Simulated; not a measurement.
# Optical spectrum of SiSO (model structure), level by level, part 2 of 2

Aim: to see which settings the spectrum of SiSO (model structure) depends on, and what each costs. The cell was made here by substitution or stacking, whether or not such a phase is known. It was built so: All C replaced by Si in the R3m structure of CSO.

DFT, PBE, plane-wave PAW, default files, scalar-relativistic, independent-particle optical response without local fields.

So far, electronic dielectric constant ε∞, mean over x, y and z (by symmetry where fewer were run): step 3 (spectrum) 10.8.

In doubt: masses and optical values from hybrid runs of this build are listed as unsure, which bears on optical spectra.

## Step 6: Volume, -4 % (continued)

The Im ε, E ∥ x or y has structure finer than the step of the table below, so its rows give means over 1 eV, whole bins alone (the curve runs from 0 to 20 eV). Peaks (eV: height): base run 3.2: 10.9, 4.8: 10.5, 5.9: 10.9, 7.3: 8.60; volume, -4 % 3.4: 10.6, 5.0: 10.9, 6.2: 10.8, 7.5: 8.40.

The runs together, line E ∥ x or y. The Im ε, E ∥ x or y by photon energy; means over each step:

| photon energy (eV) | base run | volume, -4 % |
| --- | --- | --- |
| 1 | 0.921 | 0.317 |
| 2 | 7.51 | 6.30 |
| 3 | 9.92 | 9.87 |
| 4 | 7.70 | 8.02 |
| 5 | 8.30 | 8.57 |
| 6 | 9.84 | 9.74 |
| 7 | 7.46 | 7.62 |
| 8 | 5.12 | 6.43 |
| 9 | 3.85 | 4.24 |
| 10 | 3.60 | 3.82 |
| 11 | 2.83 | 2.99 |
| 12 | 2.45 | 2.52 |
| 13 | 1.92 | 1.96 |
| 14 | 1.40 | 1.43 |
| 15 | 1.04 | 1.10 |
| 16 | 0.840 | 0.846 |
| 17 | 0.702 | 0.710 |
| 18 | 0.654 | 0.625 |
| 19 | 0.535 | 0.556 |

ε∞ goes from 10.8 to 10.4, the least direct gap goes from 1.23 to 1.37 eV, the onset goes from 1.23 to 1.37 eV and the main peak, at 5.91 eV before, now lies at 4.95 eV (another peak of like height takes the lead), in 42 % of the base run's time.

## Step 7: Bands of the ground state alone

Transitions reach only as high as the empty bands summed, and the bands left out also lower the static response.

input.yaml

```yaml
crystal:
  lattice:
    - [2.2034810369, 1.2721803698, 2.4197662314]
    - [-2.2034810369, 1.2721803698, 2.4197662314]
    - [0.0, -2.5443607396, 2.4197662314]
  atoms:
    - { symbol: S, position: [0.4999006661, 0.4999006661, 0.4999006661] }
    - { symbol: Si, position: [0.8052251299, 0.8052251299, 0.8052251299] }
    - { symbol: O, position: [1.025074204, 1.025074204, 1.025074204] }
kpoints:
  mp_grid: { grid: [7, 7, 7] }
scf:
  occupations: { method: fixed }
  n_extra_bands: 15
hamiltonian:
  xc: pbe
  pseudopotentials: { kind: paw }
output:
  optics:
    e_range: [0, 20]
    de: 0.05
    sigma: 0.1
    nscf_kmesh: { grid: [9, 9, 9] }
    bands: scf
```

On the command line:

```console
$ dft run input.yaml --threads 2 --pin off --max-ram 5120MiB --backend cpu --events-out ev --progress --plain --runs-dir out
```

Numbers of over 12 decimals in the logs are rounded to 6 here.

The program printed:

```text
[...]
Crystal: 3 atoms, lattice volume = 40.699 Å³
Basis set: ecut = 420 eV, 789 PW (Γ)
Bands: 23, of which v1, the nominal top of the filled ones, is band 8 counted from 1 (7 counted from 0)
[...]
k-points: 44 of 343 (time reversal used)
[...]
SCF 1 converged in 9 iterations: F = -2104.632108 eV  dr2 = 8.17e-12
[...]
SCF converged after 9 iterations
Free energy (F): -2104.632108 eV
[...]
Fermi energy:    7.396967 eV
[...]
(head of the table of spectra)
# eps_inf(xx yy zz) = 11.517016 11.517016 9.093535
# eps_inf_bands = summed_by_request
# eps_inf_summed_bands(xx yy zz) = 11.517016 11.517016 9.093535
# k_sum = mesh_cells
# eps2_relative_error = 0.0005
# eps_inf_relative_error = 0.0037
# f_sum_n_eff(xx yy zz) = 10.490277 10.490277 11.248255 of n_electrons = 16.000000
# f_sum_n_eff_momentum_only(xx yy zz) = 13.499890 13.499890 14.036762
# n_bands = 23
# valid_up_to_ev = 21.131493
# evaluated_top_ev = 42.950000
# all_electron_strengths = true
```

It took 28 s on 2 threads of Arm Neoverse V1, shared host; peak memory 0.58 GiB.

Read-outs, printed or worked out from the files:

* electronic dielectric constant ε∞, mean over x, y and z (by symmetry where fewer were run): 10.71
* absorption onset, first axis (α over 10⁴ cm⁻¹, or the direct gap if that lies higher): 1.233 eV
* main peak of Im epsilon, first axis: 5.911 eV
* photocurrent from vertical transitions in a film 500 nm thick on a perfect mirror (two passes), AM1.5G, no front reflection, all carriers collected: 38.11 mA/cm²
* least direct gap on the mesh: 1.233 eV
* bands summed: 23
* spectra valid up to: 21.13 eV
* program's estimate of the k-sum error in Im epsilon: 0.05 %
* electrons in the f-sum: 10.49

The Im ε, E ∥ x or y has structure finer than the step of the table below, so its rows give means over 0.5 eV, whole bins alone (the curve runs from 0 to 20 eV). Peaks (eV: height): base run 3.20: 10.9, 4.75: 10.5, 5.90: 10.9, 7.30: 8.60; bands of the ground state alone 3.20: 10.9, 4.75: 10.5, 5.90: 10.9, 7.30: 8.61.

The runs together, line E ∥ x or y. Table of Im ε, E ∥ x or y by photon energy; means over each step:

| photon energy (eV) | base run | bands of the ground state alone |
| --- | --- | --- |
| 0.5 | 0 | 0 |
| 1.0 | 0.129 | 0.129 |
| 1.5 | 4.42 | 4.42 |
| 2.0 | 7.39 | 7.39 |
| 2.5 | 10.1 | 10.1 |
| 3.0 | 9.98 | 9.98 |
| 3.5 | 8.63 | 8.63 |
| 4.0 | 7.45 | 7.45 |
| 4.5 | 8.60 | 8.60 |
| 5.0 | 8.03 | 8.03 |
| 5.5 | 8.86 | 8.86 |
| 6.0 | 10.5 | 10.5 |
| 6.5 | 7.81 | 7.81 |
| 7.0 | 7.37 | 7.37 |
| 7.5 | 7.76 | 7.76 |
| 8.0 | 4.65 | 4.65 |
| 8.5 | 3.84 | 3.84 |
| 9.0 | 3.94 | 3.94 |
| 9.5 | 3.72 | 3.72 |
| 10.0 | 3.63 | 3.63 |
| 10.5 | 3.24 | 3.24 |
| 11.0 | 2.76 | 2.76 |
| 11.5 | 2.62 | 2.62 |
| 12.0 | 2.48 | 2.48 |
| 12.5 | 2.19 | 2.19 |
| 13.0 | 1.95 | 1.95 |
| 13.5 | 1.57 | 1.57 |
| 14.0 | 1.41 | 1.41 |
| 14.5 | 1.24 | 1.24 |
| 15.0 | 1.01 | 1.01 |
| 15.5 | 0.918 | 0.918 |
| 16.0 | 0.850 | 0.850 |
| 16.5 | 0.753 | 0.752 |
| 17.0 | 0.702 | 0.701 |
| 17.5 | 0.662 | 0.661 |
| 18.0 | 0.677 | 0.676 |
| 18.5 | 0.570 | 0.570 |
| 19.0 | 0.546 | 0.546 |
| 19.5 | 0.503 | 0.502 |

ε∞ goes from 10.8 to 10.7, the least direct gap stays at 1.23 eV, the onset stays at 1.23 eV and the main peak stays at 5.91 eV, in 52 % of the base run's time. This run lacks the estimate for the higher bands; the summed bands alone gave 10.8 in the other.

## Step 8: Runs side by side

Times are for 2 threads of Arm Neoverse V1, shared host. The runs compared:

| no. | run | electronic dielectric constant ε∞, mean over x, y and z (by symmetry where fewer were run) | least direct gap on the mesh (eV) | time | memory (GiB) |
| --- | --- | --- | --- | --- | --- |
| 1 | spectrum | 10.78 | 1.233 | 54 s | 0.7 |
| 2 | base functional on a coarse mesh, 7×7×7 (k not converged) | 11.02 | 1.233 | 3.7 s | 0.27 |
| 3 | hybrid HSE06 (k not converged) | 7.392 | 2.236 | 16 min | 0.94 |
| 4 | volume, -4 % | 10.41 | 1.366 | 23 s | 0.69 |
| 5 | bands of the ground state alone | 10.71 | 1.233 | 28 s | 0.58 |

## Step 9: Summary of results

```json
{"electronic dielectric constant ε∞, mean over x, y and z (by symmetry where fewer were run) (independent particles)": "10.8", "absorption onset, first axis (α over 10⁴ cm⁻¹, or the direct gap if that lies higher)": "1.23 eV", "main peak of Im epsilon, first axis": "5.91 eV", "photocurrent from vertical transitions in a film 500 nm thick on a perfect mirror (two passes), AM1.5G, no front reflection, all carriers collected": "38.1 mA/cm²"}
```

In words: ε∞ moves most in “hybrid HSE06, against base functional on a coarse mesh, 7×7×7” (-33 %) and “volume, -4 %” (-3 %). It changes by under 1 % in “bands of the ground state alone”. Absorption passes 10⁴ cm⁻¹ from the direct gap on, 1.23 eV, in the infrared, so it absorbs across the visible. Across the runs of step 8 the electronic dielectric constant ε∞, mean over x, y and z (by symmetry where fewer were run) runs from 7.39 (hybrid HSE06 (k not converged)) to 11.0 (base functional on a coarse mesh, 7×7×7 (k not converged)), while the wall time spans a factor of 262. Excitons and phonon-assisted transitions are missing, and so are local fields; PBE gaps are as a rule too small, which pulls the onset down and ε∞ up. In the base run ε includes the program's bounded estimate of what the bands above those summed add.

[Logs are printed without paths, hosts, clocks, repeated set-up lines and the standing remarks that a program may print on its own settings, such as how far it seeks lower states.]

[Hosts, paths, dates, database ids (printed as entryN), source tags and the programs' standing remarks are cut or masked in the printed files.]
